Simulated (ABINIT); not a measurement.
# Beyond one shot: InP (F-43m), part 2 of 3

Wanted: G0W0 and self-consistent gaps of InP (F-43m), with the cost of the cycles.

ABINIT 10.8.3; PBE and many-body steps on it, plane waves. Known limits of the many-body steps: not at the basis limit; mesh may overstate the screening; no spin-orbit coupling; coarse k mesh.

So far. Step 4 (G0W0): The gap on the mesh goes from 0.69 eV to 1.34 eV, a correction of +0.66 eV. Step 5 (QSGW, cycle 1): Against G0W0 in ABINIT (4×4×4 mesh, 95 bands, screening to 136.1 eV, Godby-Needs plasmon pole), the gap moves by +0.147 eV.

### Step 6. Screening, 4×4×4 mesh, 95 bands, screening to 136.1 eV

This step: RPA screening on PBE, plane waves, norm-conserving pseudopotentials.

run.abi

```
acell 3*1.0 Angstrom
rprim 
  -0.000000000000 2.934350000000 2.934350000000
  2.934350000000 -0.000000000000 2.934350000000
  2.934350000000 2.934350000000 -0.000000000000
ntypat 2
znucl 49 15
natom 2
typat 1 2
xred 
  0.000000000000 0.000000000000 0.000000000000
  0.250000000000 0.250000000000 0.250000000000
pp_dirpath "pseudos"
pseudos "In.upf, P.upf"
ecut 33
ngkpt 4 4 4
nshiftk 1
shiftk 0 0 0
kptopt 1
chksymbreak 0
istwfk *1
occopt 1
irdwfk 1
optdriver 3
nband 95
ecuteps 5
inclvkb 2
awtr 1
symchi 1
gwcalctyp 28
mbpt_sciss 0.800 eV
nqptdm 1
qptdm 
  0 0 0
indata_prefix "in"
outdata_prefix "out"
tmpdata_prefix "tmp"
```

Started as:

```
OMP_NUM_THREADS=1 mpirun -n 8 abinit run.abi > log
```

The log of the run:

```text
.Version 10.8.3 of ABINIT. v10.8.2 released Aug 2026.

 Symmetries : space group F-4 3 m (#216); Bravais cF (face-center cubic)
[... echo of the input left out ...]
== DATASET  1 ==================================================================
-   mpi_nproc: 8, omp_nthreads: 1 (-1 if OMP is not activated)

--- !DatasetInfo
iteration_state: {dtset: 1, }
dimensions: {natom: 2, nkpt: 8, mband: 95, nsppol: 1, nspinor: 1, nspden: 1, mpw: 3119, }
cutoff_energies: {ecut:  33.0, pawecutdg:  -1.0, }
electrons: {nelect:   2.60000000E+01, charge:   0.00000000E+00, occopt:   1.00000000E+00, tsmear:   1.00000000E-02, }

 SCREENING: Calculation of the susceptibility and dielectric matrices

 Based on a program developped by R.W. Godby, V. Olevano, G. Onida, and L. Reining.
 Incorporated in ABINIT by V. Olevano, G.-M. Rignanese, and M. Torrent.
.Using double precision arithmetic ; gwpc =  8

[... cell and pseudopotentials left out ...]
--------------------------------------------------------------------------------

 ==== K-mesh for the wavefunctions ====
 Number of points in the irreducible wedge :     8
[... list of points left out ...]
 Together with 24 symmetry operations and time-reversal symmetry
 yields    64 points in the full Brillouin Zone.

 ==== Q-mesh for the screening function ====
 Number of points in the irreducible wedge :     8
[... list of points left out ...]
 Together with 24 symmetry operations and time-reversal symmetry
 yields    64 points in the full Brillouin Zone.

 setmesh: FFT mesh size selected  =    27x   27x   27
          total number of points  =        19683

 vcoul_init : cutoff-mode = AUXILIARY_FUNCTION
 q-points for optical limit:   1
     1)      0.000010    0.000020    0.000030

 Dielectric matrix will be calculated only for some
 selected q points provided by the user through the input variables
 nqptdm and qptdm

- screening: taking advantage of time-reversal symmetry
- Maximum band index for partially occupied states nbvw = 13
- Remaining bands to be divided among processors   nbcw = 82
- Number of bands treated by each node ~10

 rdqps: reading QP wavefunctions of the previous step
        looking for file in_QPS
 file not found, 1st iteration initialized with KS eigenelements

 screening : performing a first self-consistency
 update of the energies in W by a scissor operator
 applying a scissor operator of [eV] :   0.800

 Number of electrons calculated from density =   26.0000; Expected =   26.0000
 average of density, n =  0.076245
 r_s =    1.4630
 omega_plasma =   26.6355 [eV]

 calculating chi0 at frequencies [eV] :
  1    0.000000E+00    0.000000E+00
  2    0.000000E+00    2.663552E+01

--------------------------------------------------------------------------------
  q-point number  1        q = ( 0.000000, 0.000000, 0.000000) [r.l.u.]
--------------------------------------------------------------------------------
[... chi0 elements left out ...]
 For q-point:  0.000010 0.000020 0.000030
  dielectric constant =  27.3870
  dielectric constant without local fields =  28.6706

  Average fulfillment of the sum rule on Im[epsilon] for q-point    1 :     59.05  [%]
[... wings left out ...]
== END DATASET(S) ==============================================================
================================================================================

 -outvars: echo values of variables after computation  --------
           etotal      0.0000000000E+00
            nband          95
             nkpt           8
          spgroup         216
 [... the other variables as echoed above ...]

 Calculation completed.
```

The job ended after 3.6 s (8 MPI ranks of Arm Neoverse V2, shared host; peak memory 1 GiB; 28 s of CPU time).

This step gave:

- ε∞ with local fields, on this mesh, along the program's q direction: 27.39
- the same without local fields: 28.67
- plasma frequency: 26.64 eV
- plane waves in the screening matrix: 169

This screening uses the functional's bands under a rigid shift, the mean opening of the cycle before.

### Step 7. Screening, 4×4×4 mesh, 95 bands, screening to 136.1 eV

This step: RPA screening on PBE from quasiparticle energies and orbitals, plane waves, norm-conserving pseudopotentials.

run.abi: that of step 6 with these lines changed.

```diff
@@ -29,7 +29,13 @@
 symchi 1
+irdqps 1
 gwcalctyp 28
-mbpt_sciss 0.800 eV
-nqptdm 1
+nqptdm 7
 qptdm 
-  0 0 0
+  0.2500000000 0.0000000000 0.0000000000
+  0.5000000000 0.0000000000 0.0000000000
+  0.2500000000 0.2500000000 0.0000000000
+  0.5000000000 0.2500000000 0.0000000000
+  -0.2500000000 0.2500000000 0.0000000000
+  0.5000000000 0.5000000000 0.0000000000
+  -0.2500000000 0.5000000000 0.2500000000
 indata_prefix "in"
```

mrgscr.stdin

```
2
merged
q0_SCR
out_SCR
1
```

Started as:

```
OMP_NUM_THREADS=1 mpirun -n 8 abinit run.abi > log; mrgscr < mrgscr.stdin
```

The log of the run:

```text
.Version 10.8.3 of ABINIT. v10.8.2 released Aug 2026.

 Symmetries : space group F-4 3 m (#216); Bravais cF (face-center cubic)
[... echo of the input left out ...]
== DATASET  1 ==================================================================
-   mpi_nproc: 8, omp_nthreads: 1 (-1 if OMP is not activated)

--- !DatasetInfo
iteration_state: {dtset: 1, }
dimensions: {natom: 2, nkpt: 8, mband: 95, nsppol: 1, nspinor: 1, nspden: 1, mpw: 3119, }
cutoff_energies: {ecut:  33.0, pawecutdg:  -1.0, }
[...]
q-point number  1        q = ( 0.250000, 0.000000, 0.000000) [r.l.u.]
--------------------------------------------------------------------------------
[... chi0 elements left out ...]
  Average fulfillment of the sum rule on Im[epsilon] for q-point    2 :     72.89  [%]

--------------------------------------------------------------------------------
  q-point number  2        q = ( 0.500000, 0.000000, 0.000000) [r.l.u.]
--------------------------------------------------------------------------------
[... chi0 elements left out ...]
  Average fulfillment of the sum rule on Im[epsilon] for q-point    3 :     66.59  [%]

 [... 5 further q-points ...]
```

Wall time 8.8 s (8 MPI ranks); peak memory 1.1 GiB.

This step gave:

```
plasma frequency                    : 26.64 eV
plane waves in the screening matrix : 169
```

This screening reads the quasiparticle levels of the cycle before.

### Step 8. QSGW, cycle 2

The corrected levels of the last cycle go back in.

This step: QSGW on PBE, plane waves, norm-conserving pseudopotentials.

run.abi: that of step 7 with these lines changed.

```diff
@@ -23,12 +23,10 @@
 irdwfk 1
-optdriver 3
+optdriver 4
 nband 95
-ecuteps 5
-inclvkb 2
-awtr 1
-symchi 1
-irdqps 1
 gwcalctyp 28
-nqptdm 7
-qptdm 
+ecutsigx 33
+symsigma 0
+nkptgw 8
+kptgw 
+  0.0000000000 0.0000000000 0.0000000000
   0.2500000000 0.0000000000 0.0000000000
@@ -40,2 +38,16 @@
   -0.2500000000 0.5000000000 0.2500000000
+bdgw 
+  11 23
+  11 23
+  11 23
+  11 23
+  11 23
+  11 23
+  11 23
+  11 23
+ecuteps 5
+irdscr 1
+ppmodel 1
+irdqps 1
+rhoqpmix 0.3
 indata_prefix "in"
```

Started as:

```
OMP_NUM_THREADS=1 mpirun -n 8 abinit run.abi > log
```

The log of the run:

```text
.Version 10.8.3 of ABINIT. v10.8.2 released Aug 2026.

 Symmetries : space group F-4 3 m (#216); Bravais cF (face-center cubic)
[... echo of the input left out ...]
== DATASET  1 ==================================================================
-   mpi_nproc: 8, omp_nthreads: 1 (-1 if OMP is not activated)

--- !DatasetInfo
iteration_state: {dtset: 1, }
dimensions: {natom: 2, nkpt: 8, mband: 95, nsppol: 1, nspinor: 1, nspden: 1, mpw: 3119, }
cutoff_energies: {ecut:  33.0, pawecutdg:  -1.0, }
[...]
.  kptgw no:  3; Maximum DeltaE = (   0.223  -0.007) for band index:  9
[...]
.  kptgw no:  7; Maximum DeltaE = (  -0.017   0.000) for band index: 12
.  kptgw no:  8; Maximum DeltaE = (  -0.019  -0.000) for band index: 13

== END DATASET(S) ==============================================================
================================================================================

 -outvars: echo values of variables after computation  --------
           etotal      0.0000000000E+00
            nband          95
             nkpt           8
          spgroup         216
 [... the other variables as echoed above ...]

 Calculation completed.
```

Elapsed: 59 s, on 8 MPI ranks; peak memory 2.4 GiB; 7.8 min of CPU time.

Numbers from this step:

```
quasiparticle gap on the mesh                         : 1.563 eV
gap of the density functional on the mesh             : 0.6876 eV
k of the valence top                                  : 0, 0, 0
k of the conduction bottom                            : 0, 0, 0
least direct quasiparticle gap on the computed points : 1.563 eV
```

Against the cycle before, the gap moves by +0.073 eV.

### Step 9. Screening, 4×4×4 mesh, 95 bands, screening to 136.1 eV

This step: RPA screening on PBE, plane waves, norm-conserving pseudopotentials.

run.abi

```
acell 3*1.0 Angstrom
rprim 
  -0.000000000000 2.934350000000 2.934350000000
  2.934350000000 -0.000000000000 2.934350000000
  2.934350000000 2.934350000000 -0.000000000000
ntypat 2
znucl 49 15
natom 2
typat 1 2
xred 
  0.000000000000 0.000000000000 0.000000000000
  0.250000000000 0.250000000000 0.250000000000
pp_dirpath "pseudos"
pseudos "In.upf, P.upf"
ecut 33
ngkpt 4 4 4
nshiftk 1
shiftk 0 0 0
kptopt 1
chksymbreak 0
istwfk *1
occopt 1
irdwfk 1
optdriver 3
nband 95
ecuteps 5
inclvkb 2
awtr 1
symchi 1
gwcalctyp 28
mbpt_sciss 0.873 eV
nqptdm 1
qptdm 
  0 0 0
indata_prefix "in"
outdata_prefix "out"
tmpdata_prefix "tmp"
```

The log of the run:

```text
.Version 10.8.3 of ABINIT. v10.8.2 released Aug 2026.

 Symmetries : space group F-4 3 m (#216); Bravais cF (face-center cubic)
[... echo of the input left out ...]
== DATASET  1 ==================================================================
-   mpi_nproc: 8, omp_nthreads: 1 (-1 if OMP is not activated)

--- !DatasetInfo
iteration_state: {dtset: 1, }
dimensions: {natom: 2, nkpt: 8, mband: 95, nsppol: 1, nspinor: 1, nspden: 1, mpw: 3119, }
cutoff_energies: {ecut:  33.0, pawecutdg:  -1.0, }
[...]
[... chi0 elements left out ...]
 For q-point:  0.000010 0.000020 0.000030
  dielectric constant =  26.4972
  dielectric constant without local fields =  27.7316

  Average fulfillment of the sum rule on Im[epsilon] for q-point    1 :     59.17  [%]
[... wings left out ...]
== END DATASET(S) ==============================================================
================================================================================

 -outvars: echo values of variables after computation  --------
           etotal      0.0000000000E+00
            nband          95
             nkpt           8
          spgroup         216
 [... the other variables as echoed above ...]

 Calculation completed.
```

Elapsed: 3.6 s, on 8 MPI ranks; peak memory 1 GiB.

This step gave:

- ε∞ with local fields, on this mesh, along the program's q direction: 26.50
- the same without local fields: 27.73
- plasma frequency: 26.64 eV
- plane waves in the screening matrix: 169

This screening uses the functional's bands under a rigid shift, the mean opening of the cycle before.

### Step 10. Screening, 4×4×4 mesh, 95 bands, screening to 136.1 eV

This step: RPA screening on PBE from quasiparticle energies and orbitals, plane waves, norm-conserving pseudopotentials.

run.abi: that of step 9 with these lines changed.

```diff
@@ -29,7 +29,13 @@
 symchi 1
+irdqps 1
 gwcalctyp 28
-mbpt_sciss 0.873 eV
-nqptdm 1
+nqptdm 7
 qptdm 
-  0 0 0
+  0.2500000000 0.0000000000 0.0000000000
+  0.5000000000 0.0000000000 0.0000000000
+  0.2500000000 0.2500000000 0.0000000000
+  0.5000000000 0.2500000000 0.0000000000
+  -0.2500000000 0.2500000000 0.0000000000
+  0.5000000000 0.5000000000 0.0000000000
+  -0.2500000000 0.5000000000 0.2500000000
 indata_prefix "in"
```

mrgscr.stdin is that of step 7.

Started as:

```
OMP_NUM_THREADS=1 mpirun -n 8 abinit run.abi > log; mrgscr < mrgscr.stdin
```

The log of the run:

```text
.Version 10.8.3 of ABINIT. v10.8.2 released Aug 2026.

 Symmetries : space group F-4 3 m (#216); Bravais cF (face-center cubic)
[... echo of the input left out ...]
== DATASET  1 ==================================================================
-   mpi_nproc: 8, omp_nthreads: 1 (-1 if OMP is not activated)

--- !DatasetInfo
iteration_state: {dtset: 1, }
dimensions: {natom: 2, nkpt: 8, mband: 95, nsppol: 1, nspinor: 1, nspden: 1, mpw: 3119, }
cutoff_energies: {ecut:  33.0, pawecutdg:  -1.0, }
[...]
q-point number  1        q = ( 0.250000, 0.000000, 0.000000) [r.l.u.]
--------------------------------------------------------------------------------
[... chi0 elements left out ...]
  Average fulfillment of the sum rule on Im[epsilon] for q-point    2 :     73.12  [%]

--------------------------------------------------------------------------------
  q-point number  2        q = ( 0.500000, 0.000000, 0.000000) [r.l.u.]
--------------------------------------------------------------------------------
[... chi0 elements left out ...]
  Average fulfillment of the sum rule on Im[epsilon] for q-point    3 :     66.77  [%]

 [... 5 further q-points ...]
```

The job ended after 8.8 s (8 MPI ranks; peak memory 1.1 GiB).

This step gave:

| Property | Result |
| --- | --- |
| plasma frequency | 26.64 eV |
| plane waves in the screening matrix | 169 |

This screening reads the quasiparticle levels of the cycle before.

### Step 11. QSGW, cycle 3

This step: QSGW on PBE, plane waves, norm-conserving pseudopotentials.

run.abi: that of step 10 with these lines changed.

```diff
@@ -23,12 +23,10 @@
 irdwfk 1
-optdriver 3
+optdriver 4
 nband 95
-ecuteps 5
-inclvkb 2
-awtr 1
-symchi 1
-irdqps 1
 gwcalctyp 28
-nqptdm 7
-qptdm 
+ecutsigx 33
+symsigma 0
+nkptgw 8
+kptgw 
+  0.0000000000 0.0000000000 0.0000000000
   0.2500000000 0.0000000000 0.0000000000
@@ -40,2 +38,16 @@
   -0.2500000000 0.5000000000 0.2500000000
+bdgw 
+  11 23
+  11 23
+  11 23
+  11 23
+  11 23
+  11 23
+  11 23
+  11 23
+ecuteps 5
+irdscr 1
+ppmodel 1
+irdqps 1
+rhoqpmix 0.3
 indata_prefix "in"
```

Started as:

```
OMP_NUM_THREADS=1 mpirun -n 8 abinit run.abi > log
```

The log of the run:

```text
.Version 10.8.3 of ABINIT. v10.8.2 released Aug 2026.

 Symmetries : space group F-4 3 m (#216); Bravais cF (face-center cubic)
[... echo of the input left out ...]
== DATASET  1 ==================================================================
-   mpi_nproc: 8, omp_nthreads: 1 (-1 if OMP is not activated)

--- !DatasetInfo
iteration_state: {dtset: 1, }
dimensions: {natom: 2, nkpt: 8, mband: 95, nsppol: 1, nspinor: 1, nspden: 1, mpw: 3119, }
cutoff_energies: {ecut:  33.0, pawecutdg:  -1.0, }
[...]
.  kptgw no:  3; Maximum DeltaE = (  -0.014  -0.009) for band index: 11
[...]
.  kptgw no:  7; Maximum DeltaE = (  -0.019   0.009) for band index:  9
.  kptgw no:  8; Maximum DeltaE = (   0.005  -0.001) for band index: 13

== END DATASET(S) ==============================================================
================================================================================

 -outvars: echo values of variables after computation  --------
           etotal      0.0000000000E+00
            nband          95
             nkpt           8
          spgroup         216
 [... the other variables as echoed above ...]

 Calculation completed.
```

The job ended after 59 s (8 MPI ranks; peak memory 2.4 GiB).

This step gave:

| Quantity | Value |
| --- | --- |
| quasiparticle gap on the mesh | 1.565 eV |
| gap of the density functional on the mesh | 0.6876 eV |
| k of the valence top | 0, 0, 0 |
| k of the conduction bottom | 0, 0, 0 |
| least direct quasiparticle gap on the computed points | 1.565 eV |

Against the cycle before, the gap moves by +0.002 eV.

### Step 12. Screening, 4×4×4 mesh, 95 bands, screening to 136.1 eV

This step: RPA screening on PBE, plane waves, norm-conserving pseudopotentials.

run.abi

```
acell 3*1.0 Angstrom
rprim 
  -0.000000000000 2.934350000000 2.934350000000
  2.934350000000 -0.000000000000 2.934350000000
  2.934350000000 2.934350000000 -0.000000000000
ntypat 2
znucl 49 15
natom 2
typat 1 2
xred 
  0.000000000000 0.000000000000 0.000000000000
  0.250000000000 0.250000000000 0.250000000000
pp_dirpath "pseudos"
pseudos "In.upf, P.upf"
ecut 33
ngkpt 4 4 4
nshiftk 1
shiftk 0 0 0
kptopt 1
chksymbreak 0
istwfk *1
occopt 1
irdwfk 1
optdriver 3
nband 95
ecuteps 5
inclvkb 2
awtr 1
symchi 1
gwcalctyp 28
mbpt_sciss 0.881 eV
nqptdm 1
qptdm 
  0 0 0
indata_prefix "in"
outdata_prefix "out"
tmpdata_prefix "tmp"
```

The log of the run:

```text
.Version 10.8.3 of ABINIT. v10.8.2 released Aug 2026.

 Symmetries : space group F-4 3 m (#216); Bravais cF (face-center cubic)
[... echo of the input left out ...]
== DATASET  1 ==================================================================
-   mpi_nproc: 8, omp_nthreads: 1 (-1 if OMP is not activated)

--- !DatasetInfo
iteration_state: {dtset: 1, }
dimensions: {natom: 2, nkpt: 8, mband: 95, nsppol: 1, nspinor: 1, nspden: 1, mpw: 3119, }
cutoff_energies: {ecut:  33.0, pawecutdg:  -1.0, }
[...]
[... chi0 elements left out ...]
 For q-point:  0.000010 0.000020 0.000030
  dielectric constant =  26.4040
  dielectric constant without local fields =  27.6333

  Average fulfillment of the sum rule on Im[epsilon] for q-point    1 :     59.18  [%]
[... wings left out ...]
== END DATASET(S) ==============================================================
================================================================================

 -outvars: echo values of variables after computation  --------
           etotal      0.0000000000E+00
            nband          95
             nkpt           8
          spgroup         216
 [... the other variables as echoed above ...]

 Calculation completed.
```

Run time: 3.6 s. Hardware: 8 MPI ranks; peak memory 1 GiB; 28 s of CPU time.

Numbers from this step:

```yaml
eps_infinity_with_local_fields_on_this_mesh_along_the_program_s_q_direction: 26.40
the_same_without_local_fields: 27.63
plasma_frequency: 26.64 eV
plane_waves_in_the_screening_matrix: 169
```

This screening uses the functional's bands under a rigid shift, the mean opening of the cycle before.

### Step 13. Screening, 4×4×4 mesh, 95 bands, screening to 136.1 eV

This step: RPA screening on PBE from quasiparticle energies and orbitals, plane waves, norm-conserving pseudopotentials.

run.abi: that of step 12 with these lines changed.

```diff
@@ -29,7 +29,13 @@
 symchi 1
+irdqps 1
 gwcalctyp 28
-mbpt_sciss 0.881 eV
-nqptdm 1
+nqptdm 7
 qptdm 
-  0 0 0
+  0.2500000000 0.0000000000 0.0000000000
+  0.5000000000 0.0000000000 0.0000000000
+  0.2500000000 0.2500000000 0.0000000000
+  0.5000000000 0.2500000000 0.0000000000
+  -0.2500000000 0.2500000000 0.0000000000
+  0.5000000000 0.5000000000 0.0000000000
+  -0.2500000000 0.5000000000 0.2500000000
 indata_prefix "in"
```

mrgscr.stdin is that of step 10.

Started as:

```
OMP_NUM_THREADS=1 mpirun -n 8 abinit run.abi > log; mrgscr < mrgscr.stdin
```

The log of the run:

```text
.Version 10.8.3 of ABINIT. v10.8.2 released Aug 2026.

 Symmetries : space group F-4 3 m (#216); Bravais cF (face-center cubic)
[... echo of the input left out ...]
== DATASET  1 ==================================================================
-   mpi_nproc: 8, omp_nthreads: 1 (-1 if OMP is not activated)

--- !DatasetInfo
iteration_state: {dtset: 1, }
dimensions: {natom: 2, nkpt: 8, mband: 95, nsppol: 1, nspinor: 1, nspden: 1, mpw: 3119, }
cutoff_energies: {ecut:  33.0, pawecutdg:  -1.0, }
[...]
q-point number  1        q = ( 0.250000, 0.000000, 0.000000) [r.l.u.]
--------------------------------------------------------------------------------
[... chi0 elements left out ...]
  Average fulfillment of the sum rule on Im[epsilon] for q-point    2 :     73.16  [%]

--------------------------------------------------------------------------------
  q-point number  2        q = ( 0.500000, 0.000000, 0.000000) [r.l.u.]
--------------------------------------------------------------------------------
[... chi0 elements left out ...]
  Average fulfillment of the sum rule on Im[epsilon] for q-point    3 :     66.79  [%]

 [... 5 further q-points ...]
```

Elapsed: 8.8 s, on 8 MPI ranks; peak memory 1.1 GiB.

This step gave:

- plasma frequency: 26.64 eV
- plane waves in the screening matrix: 169

This screening reads the quasiparticle levels of the cycle before.

[end of part 2 of 3]

[Paths, hosts, dates, memory and timing lines, banners, echoed tables and standing remarks are left out of the program output.]

[Logs are printed without paths, hosts, clocks, repeated set-up lines and the standing remarks that a program may print on its own settings, such as how far it seeks lower states.]

[Runs of the session that timed out or met a known fault of the program may be left out.]

[Hosts, paths, dates, database ids (printed as entryN), source tags and the programs' standing remarks are cut or masked in the printed files.]

[G0W0 gaps are taken among the corrected bands and points alone; a level outside them can change the order at an edge.]

[Where the unnamed code stands beside ABINIT at settings called matched, ABINIT's density can come from a denser mesh and the files from another edition; pairs whose starting gaps differed by over 0.03 eV were left out, so agreement reads better than it is.]
